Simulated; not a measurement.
# Te2Mo (P6_3/mmc): the PBE gap against the k mesh of the density

How far can the k mesh of the density be lowered for the gap of Te2Mo (P6_3/mmc)?

Method: DFT, PBE, plane waves, PAW.

## Step 1: The starting structure

The structure is hexagonal, space group P6_3/mmc (No. 194). Conventional cell: a = 3.518 Å, b = 3.518 Å, c = 13.974 Å, α = 90.00°, β = 90.00°, γ = 120.00°. Te has 3 Mo at 2.72 Å nearest. Nearest to Mo lie 6 Te at 2.72 Å. Farther neighbours and most contacts between anions are not listed.

The cell and positions come from the Crystallography Open Database and are kept as given unless a step says otherwise. Spin-orbit coupling is left out unless a step names it. The default PAW set here is soft_2. Its files were made with PBE.

## Step 2: k mesh of the density: 3×3×1

input.yaml

```yaml
crystal:
  lattice:
    - [3.5182, 0.0, 0.0]
    - [-1.7591, 3.0468505756, 0.0]
    - [0.0, 0.0, 13.9736]
  atoms:
    - { symbol: Te, position: [0.3333333333, 0.6666666667, 0.621] }
    - { symbol: Te, position: [0.6666666667, 0.3333333333, 0.121] }
    - { symbol: Te, position: [0.3333333333, 0.6666666667, 0.879] }
    - { symbol: Te, position: [0.6666666667, 0.3333333333, 0.379] }
    - { symbol: Mo, position: [0.3333333333, 0.6666666667, 0.25] }
    - { symbol: Mo, position: [0.6666666667, 0.3333333333, 0.75] }
kpoints:
  mp_grid: { grid: [3, 3, 1] }
  band_path:
    path:
      - [0.0, 0.0, 0.0]
      - [0.5, 0.0, 0.0]
      - [0.33333333, 0.33333333, 0.0]
      - [0.0, 0.0, 0.5]
      - [0.5, 0.0, 0.5]
      - [0.33333333, 0.33333333, 0.5]
      - [0.199999998, 0.199999998, 0.0]
    npoints: 1
hamiltonian:
  xc: pbe
scf:
  occupations: { method: fixed }
  n_extra_bands: 6
output:
  eigenvalues: true
  forces: true
  stress: true
```

On the command line:

```bash
> dft run input.yaml --threads 3 --pin off --max-ram 64512MiB --backend cuda --events-out ev --progress --plain --runs-dir out --devices 1 --max-vram 24GiB  # rebuilt from the run's record
```

Numbers of over 12 decimals in the logs are rounded to 6 here.

The log of the run:

```text
scf.n_extra_bands = 6 over 46 filled bands (N_el = 92.0): the run solves 52 bands
GPUs: using 1 of 1 available (devices: 1).
Engine: dft, x86_64-unknown-linux-gnu
Pseudopotentials: kind: paw
Pseudopotential: Te, paw, valence charge 16, recommended cutoff 420 eV (normal), Te.paw
Pseudopotential: Mo, paw, valence charge 14, recommended cutoff 420 eV (normal), Mo.paw
Functional definition: PBE
  parameter kappa = 0.804
  parameter beta = 0.066725
  exchange = pbe_x(kappa = kappa, mu = beta*pi^2/3)
  correlation = pbe_c(beta = beta)
device memory: the entry about to start is reckoned to put 3.3 GiB on a device that reports 47.2 GiB free (of which the cap on the GPU budget leaves the run 24.0 GiB)
GPU FFT provider: cuFFT
GPU libraries: cuBLAS 13.8.2, cuFFT 12.4.0, cuSOLVER 12.3.4
Crystal: 6 atoms, lattice volume = 149.789 Å³
Basis set: ecut = 420 eV, 2909 PW (Γ), exchange–correlation on 48×48×192 points (8 copies of the dense FFT grid, shifted against one another)
Bands: 52, of which v1, the nominal top of the filled ones, is band 46 counted from 1 (45 counted from 0)
Symmetry: 24 space group operations
Space group: P63/mmc (ITA 194), of the structure as read, at distance tolerance 5.3e-5 Å
k-points: 3 of 9
Non-local potential: Te, projectors of the file, l = 0: 2, l = 1: 2, l = 2: 2, l = 3: 2
Non-local potential: Mo, projectors of the file, l = 0: 3, l = 1: 2, l = 2: 2, l = 3: 1
PAW form: soft (Blöchl's): semilocal exchange-correlation on the pseudo side does not see the compensation charge
PAW one-centre angular grid: Te, 590 points (default); XC on 64 Gauss nodes
PAW one-centre angular grid: Mo, 590 points (default); XC on 64 Gauss nodes
Initial density: superposition of atomic densities (neutral atoms: chi_scale 0, normalization atom), corrected by the library's trained network
Initial wavefunctions: pseudopotential atomic-orbital guess
GPU buffer pool allocated for 55296 grid points (all kernels)
GPU transforms: local potential and band sums: pruned to the plane-wave sphere, on 24×24×96
Functional: x = pbe(κ = 0.804, μ = 0.219515), c = pbe(β = 0.066725)
SCF iter   1: F=—  HF=-37833.548661 eV  |F-HF|=—  |Δ(HF+E_count)|=         —  Δρ=9.59e-3  dr2=2.68e-1  ethr=1.77e-3  ⟨swp⟩=5.3  Hψ=502  notcnv=0  defer=6
preconditioner: auto → Resta (q_TF=auto, 2.515 Å⁻¹)  ε∞=8.8  [insulator: Δε(μ)=0.981 eV  Ē_g=6.523 eV  n_scr=52 (ndim 8)  ℏωp=18.2 eV  f_vac=0.021  ε∞_Penn≈8.8]
SCF iter   2: F=—  HF=-37833.531154 eV  |F-HF|=—  |Δ(HF+E_count)|=   1.75e-2  Δρ=4.83e-3  dr2=4.95e-2  ethr=2.91e-4  ⟨swp⟩=2.3  Hψ=209  notcnv=0  defer=12
SCF iter   3: F=—  HF=-37833.527570 eV  |F-HF|=—  |Δ(HF+E_count)|=   3.58e-3  Δρ=2.47e-3  dr2=5.12e-3  ethr=5.38e-5  ⟨swp⟩=2.0  Hψ=189  notcnv=0  defer=12
SCF iter   4: F=—  HF=-37833.529423 eV  |F-HF|=—  |Δ(HF+E_count)|=   1.85e-3  Δρ=4.65e-4  dr2=2.43e-4  ethr=5.57e-6  ⟨swp⟩=2.0  Hψ=201  notcnv=0  defer=12
SCF iter   5: F=—  HF=-37833.529267 eV  |F-HF|=—  |Δ(HF+E_count)|=   1.55e-4  Δρ=8.21e-5  dr2=1.38e-5  ethr=2.65e-7  ⟨swp⟩=2.0  Hψ=204  notcnv=0  defer=9
SCF iter   6: F=—  HF=-37833.529957 eV  |F-HF|=—  |Δ(HF+E_count)|=   6.89e-4  Δρ=2.37e-5  dr2=1.18e-6  ethr=1.50e-8  ⟨swp⟩=2.0  Hψ=203  notcnv=0  defer=3
SCF iter   7: F=—  HF=-37833.529958 eV  |F-HF|=—  |Δ(HF+E_count)|=   1.25e-6  Δρ=7.55e-6  dr2=1.08e-7  ethr=1.28e-9  ⟨swp⟩=3.0  Hψ=322  notcnv=0  defer=3
SCF iter   8: F=-37833.529958 eV  HF=-37833.529958 eV  |F-HF|=4.95e-10  |Δ(HF+E_count)|=   7.01e-8  Δρ=1.97e-6  dr2=1.20e-8  ethr=1.09e-10  ⟨swp⟩=9.3  Hψ=677  notcnv=0
SCF 1 converged in 8 iterations: F = -37833.529958 eV  dr2 = 1.20e-8
[...]
device memory: the entry about to start is reckoned to put 2.4 GiB on a device that reports 46.9 GiB free (of which the cap on the GPU budget leaves the run 24.0 GiB)
NSCF: frozen V_eff on 7 k-points
SCF converged after 8 iterations
Free energy (F): -37833.529958 eV
Harris-Foulkes:  -37833.529958 eV  (|F-HF|=4.95e-10)
Internal energy: -37833.529958 eV  (E = F + TS)
E sigma→0 (E₀):  -37833.529958 eV
Fermi energy:    12.553199 eV
--- Per-component energies (eV) ---
  E_band       = -1141.855268
  E_kinetic    = 1610.507542
  E_local      = -7397.924901  (includes V_loc(G=0)·N_el)
  E_nonlocal   = -952.092496
  E_hartree    = 4142.951527
  E_xc         = -866.140828
  E_vxc        = -877.458309  (∫ρ·V_xc dr)
  E_paw        = -25054.208587  (= ΣΔE_a)
  E_vpaw       = -1810.795042  (= ΣTr[D̂ρ^β])
  E_aug_tail   = -0.000599  (compensation charges beyond the density's cutoff)
  E_ewald      = -9316.621616
  E_smearing   = -0.000000  (= −TS)
  E_closure    = -0.000000  (closes the sum)
  Σ components = -37833.529958   (vs F -37833.529958, Δ=0.00e0)
--- Forces (eV/Å), atoms counted from 1 ---
  atom   1  Te    -0.00000000     0.00000000     0.11427237
  atom   2  Te    -0.00000000    -0.00000000     0.11427237
  atom   3  Te     0.00000000     0.00000000    -0.11427237
  atom   4  Te     0.00000000    -0.00000000    -0.11427237
  atom   5  Mo    -0.00000000     0.00000000     0.00000000
  atom   6  Mo     0.00000000    -0.00000000     0.00000000
  max |Σ_I F_I| component: 2.78e-17 eV/Å
--- Stress (GPa, compression-positive) ---
        2.416815       0.000000       0.000000
        0.000000       2.416815       0.000000
        0.000000       0.000000       2.912813
  P = ⅓ Tr σ = 2.5821 GPa (25.821 kbar)
--- Band table (eV) ---
  k-point 0: bands = [... 42 lower, 11.5403, 11.5403, 12.1439, 12.5160, 15.3861, 15.3861, 15.5173, 15.5173, ... 2 higher]
  k-point 1: bands = [... 42 lower, 11.2800, 11.4977, 11.6356, 11.7976, 13.6818, 14.0782, 14.2698, 14.3020, ... 2 higher]
  k-point 2: bands = [... 42 lower, 10.6612, 10.6612, 12.3089, 12.5532, 13.5536, 13.5536, 13.6821, 14.7082, ... 2 higher]
```

Run time: 3.2 s. Hardware: 1 × NVIDIA H100 80GB HBM3 (shared by 3 runs) with 3 threads of AMD EPYC 7R13 (Zen 3), shared host; peak memory 0.98 GiB.

This step gave:

```yaml
pressure: 2.582 GPa
gap: 0.7189 eV
valence_top_at: K
conduction_bottom_at: k = (0.200, 0.200, 0.000)
least_direct_gap: 1.000 eV
```

The gap is indirect, with the least direct gap 0.28 eV higher.

## Step 3: k mesh of the density: 6×6×2

input.yaml: that of step 2 with these lines changed.

```diff
@@ -13,3 +13,3 @@
 kpoints:
-  mp_grid: { grid: [3, 3, 1] }
+  mp_grid: { grid: [6, 6, 2] }
   band_path:
@@ -33 +33,5 @@
   stress: true
+  write_density: true
+  write_potential: true
+  elf: true
+  volumetric_format: npy
```

The log of the run:

```text
[...]
GPUs: using 1 of 1 available (devices: 1).
[...]
GPU FFT provider: cuFFT
GPU libraries: cuBLAS 13.8.2, cuFFT 12.4.0, cuSOLVER 12.3.4
Crystal: 6 atoms, lattice volume = 149.789 Å³
Basis set: ecut = 420 eV, 2909 PW (Γ), exchange–correlation on 48×48×192 points (8 copies of the dense FFT grid, shifted against one another)
[...]
k-point 0: bands = [... 42 lower, 11.4630, 11.4630, 12.1533, 12.4768, 15.3790, 15.3790, 15.5118, 15.5118, ... 2 higher]
  k-point 1: bands = [... 42 lower, 11.4454, 11.4454, 12.3955, 12.3955, 15.4167, 15.4167, 15.4167, 15.4167, ... 2 higher]
  k-point 2: bands = [... 42 lower, 11.2493, 11.4875, 12.0321, 12.1938, 14.2805, 14.5480, 14.5744, 14.8163, ... 2 higher]
  k-point 13: bands = [... 42 lower, 10.4828, 10.4828, 12.2673, 12.2673, 13.4563, 13.4563, 14.1036, 14.1036, ... 2 higher]
[key lines of the parts left out:]
SCF converged after 7 iterations
Free energy (F): -37833.393813 eV
Fermi energy:    12.476789 eV
P = ⅓ Tr σ = 2.9274 GPa (29.274 kbar)
```

Elapsed: 4.8 s, on 1 × NVIDIA H100 80GB HBM3 (shared by 3 runs) with 3 threads; peak memory 1 GiB.

This step gave:

```yaml
pressure: 2.927 GPa
gap: 0.7110 eV
valence_top_at: Γ
conduction_bottom_at: k = (0.200, 0.200, 0.000)
least_direct_gap: 1.039 eV
```

The gap is 0.711 eV, −0.008 eV from the run before at this level.

## Step 4: k mesh of the density: 12×12×2 (the default)

input.yaml, the sections that differ from step 3:

```yaml
kpoints:
  mp_grid: { grid: [12, 12, 2] }
  band_path:
    path:
      - [[0.0, 0.0, 0.0], [0.5, 0.0, 0.0], [0.33333333, 0.33333333, 0.0], [0.0, 0.0, 0.0], [0.0, 0.0, 0.5], [0.5, 0.0, 0.5], [0.33333333, 0.33333333, 0.5], [0.0, 0.0, 0.5]]
      - [[0.5, 0.0, 0.5], [0.5, 0.0, 0.0]]
      - [[0.33333333, 0.33333333, 0.5], [0.33333333, 0.33333333, 0.0]]
    npoints: 10
scf:
  occupations: { method: fermi_dirac, width: 0.02 }
  n_extra_bands: 6
# crystal, hamiltonian, output: as in step 3
```

The log of the run:

```text
[...]
GPUs: using 1 of 1 available (devices: 1).
[...]
GPU FFT provider: cuFFT
GPU libraries: cuBLAS 13.8.2, cuFFT 12.4.0, cuSOLVER 12.3.4
Crystal: 6 atoms, lattice volume = 149.789 Å³
Basis set: ecut = 420 eV, 2909 PW (Γ), exchange–correlation on 48×48×192 points (8 copies of the dense FFT grid, shifted against one another)
[...]
k-point 0: bands = [... 42 lower, 11.4638, 11.4638, 12.1535, 12.4780, 15.3792, 15.3792, 15.5121, 15.5121, ... 2 higher]
  k-point 1: bands = [... 42 lower, 11.4462, 11.4462, 12.3965, 12.3965, 15.4169, 15.4169, 15.4169, 15.4169, ... 2 higher]
  k-point 2: bands = [... 42 lower, 11.4408, 11.4544, 12.3437, 12.3773, 15.0207, 15.1271, 15.1648, 15.2922, ... 2 higher]
  k-point 37: bands = [... 42 lower, 10.4831, 10.4831, 12.2661, 12.2661, 13.4573, 13.4573, 14.1038, 14.1038, ... 2 higher]
[key lines of the parts left out:]
SCF converged after 7 iterations
Free energy (F): -37833.394578 eV
Fermi energy:    12.834912 eV
P = ⅓ Tr σ = 2.9291 GPa (29.291 kbar)
```

Wall time 13 s (1 × NVIDIA H100 80GB HBM3 (shared by 3 runs) with 3 threads); peak memory 1.1 GiB.

This step gave:

```
pressure             : 2.929 GPa
gap                  : 0.7093 eV
valence top at       : Γ
conduction bottom at : k = (0.200, 0.200, 0.000)
least direct gap     : 1.041 eV
```

The gap is 0.709 eV, −0.002 eV from the run before at this level.

## Step 5: k mesh of the density: 12×12×4

input.yaml, the sections that differ from step 4:

```yaml
kpoints:
  mp_grid: { grid: [12, 12, 4] }
  band_path:
    path:
      - [0.0, 0.0, 0.0]
      - [0.5, 0.0, 0.0]
      - [0.33333333, 0.33333333, 0.0]
      - [0.0, 0.0, 0.5]
      - [0.5, 0.0, 0.5]
      - [0.33333333, 0.33333333, 0.5]
      - [0.199999998, 0.199999998, 0.0]
    npoints: 1
scf:
  occupations: { method: fixed }
  n_extra_bands: 6
output:
  eigenvalues: true
  forces: true
  stress: true
# crystal, hamiltonian: as in step 4
```

The log of the run:

```text
[...]
GPUs: using 1 of 1 available (devices: 1).
[...]
GPU FFT provider: cuFFT
GPU libraries: cuBLAS 13.8.2, cuFFT 12.4.0, cuSOLVER 12.3.4
Crystal: 6 atoms, lattice volume = 149.789 Å³
Basis set: ecut = 420 eV, 2909 PW (Γ), exchange–correlation on 48×48×192 points (8 copies of the dense FFT grid, shifted against one another)
[...]
k-point 0: bands = [... 42 lower, 11.4637, 11.4637, 12.1534, 12.4779, 15.3792, 15.3792, 15.5120, 15.5120, ... 2 higher]
  k-point 1: bands = [... 42 lower, 11.4586, 11.4586, 12.2689, 12.4598, 15.3882, 15.3882, 15.4667, 15.4667, ... 2 higher]
  k-point 2: bands = [... 42 lower, 11.4461, 11.4461, 12.3964, 12.3964, 15.4168, 15.4168, 15.4168, 15.4168, ... 2 higher]
  k-point 56: bands = [... 42 lower, 10.4830, 10.4830, 12.2661, 12.2661, 13.4573, 13.4573, 14.1038, 14.1038, ... 2 higher]
[key lines of the parts left out:]
SCF converged after 7 iterations
Free energy (F): -37833.395050 eV
Fermi energy:    12.477898 eV
P = ⅓ Tr σ = 2.9264 GPa (29.264 kbar)
```

Run time: 5.3 s. Hardware: 1 × NVIDIA H100 80GB HBM3 (shared by 3 runs) with 3 threads; peak memory 0.97 GiB; 4.9 s of CPU time.

This step gave:

| Property | Result |
| --- | --- |
| pressure | 2.926 GPa |
| gap | 0.7094 eV |
| valence top at | Γ |
| conduction bottom at | k = (0.200, 0.200, 0.000) |
| least direct gap | 1.041 eV |

The gap is 0.709 eV, as in the run before at this level.

## Step 6: The series

Differences are against the last row; a negative gap means that bands overlap, and a run with a band path holds that path's time. Times are wall times on 1 × NVIDIA H100 80GB HBM3 (shared by 3 runs) with 3 threads of AMD EPYC 7R13 (Zen 3), shared host, good to a factor of about two.

| k mesh of the density | gap (eV) | direct gap (eV) | gap error (eV) | energy error (meV/atom) | irreducible k | time |
| --- | --- | --- | --- | --- | --- | --- |
| 3×3×1 | 0.719 | 1.000 | +0.010 | −22.5 | 3 | 3.2 s |
| 6×6×2 | 0.711 | 1.039 | +0.002 | +0.2 | 14 | 4.8 s |
| 12×12×2 | 0.709 | 1.041 | +0.000 | +0.1 | 38 | 13 s |
| 12×12×4 | 0.709 | 1.041 | +0.000 | +0.0 | 57 | 5.3 s |

## Step 7: What came out

```yaml
3x3x1: 0.719 eV
6x6x2: 0.711 eV
12x12x2: 0.709 eV
12x12x4: 0.709 eV
```

In words: The gap holds to 0.02 eV from 3×3×1 on, the cheapest setting tried. At 3×3×1 the gap is off by +0.010 eV and the energy by −22 meV/atom. The gap is read over the mesh and added points near the edges, so meshes differ mainly through the density and, for a hybrid, the exchange operator.

[Paths, hosts, dates, memory and timing lines, banners, echoed tables and standing remarks are left out of the program output.]

[Logs are printed without paths, hosts, clocks, repeated set-up lines and the standing remarks that a program may print on its own settings, such as how far it seeks lower states.]

[Runs of the session that timed out or met a known fault of the program may be left out.]

[Cells called generated may have been cut or substituted from an entry of the Crystallography Open Database or the Materials Project.]

[Hosts, paths, dates, database ids (printed as entryN), source tags and the programs' standing remarks are cut or masked in the printed files.]
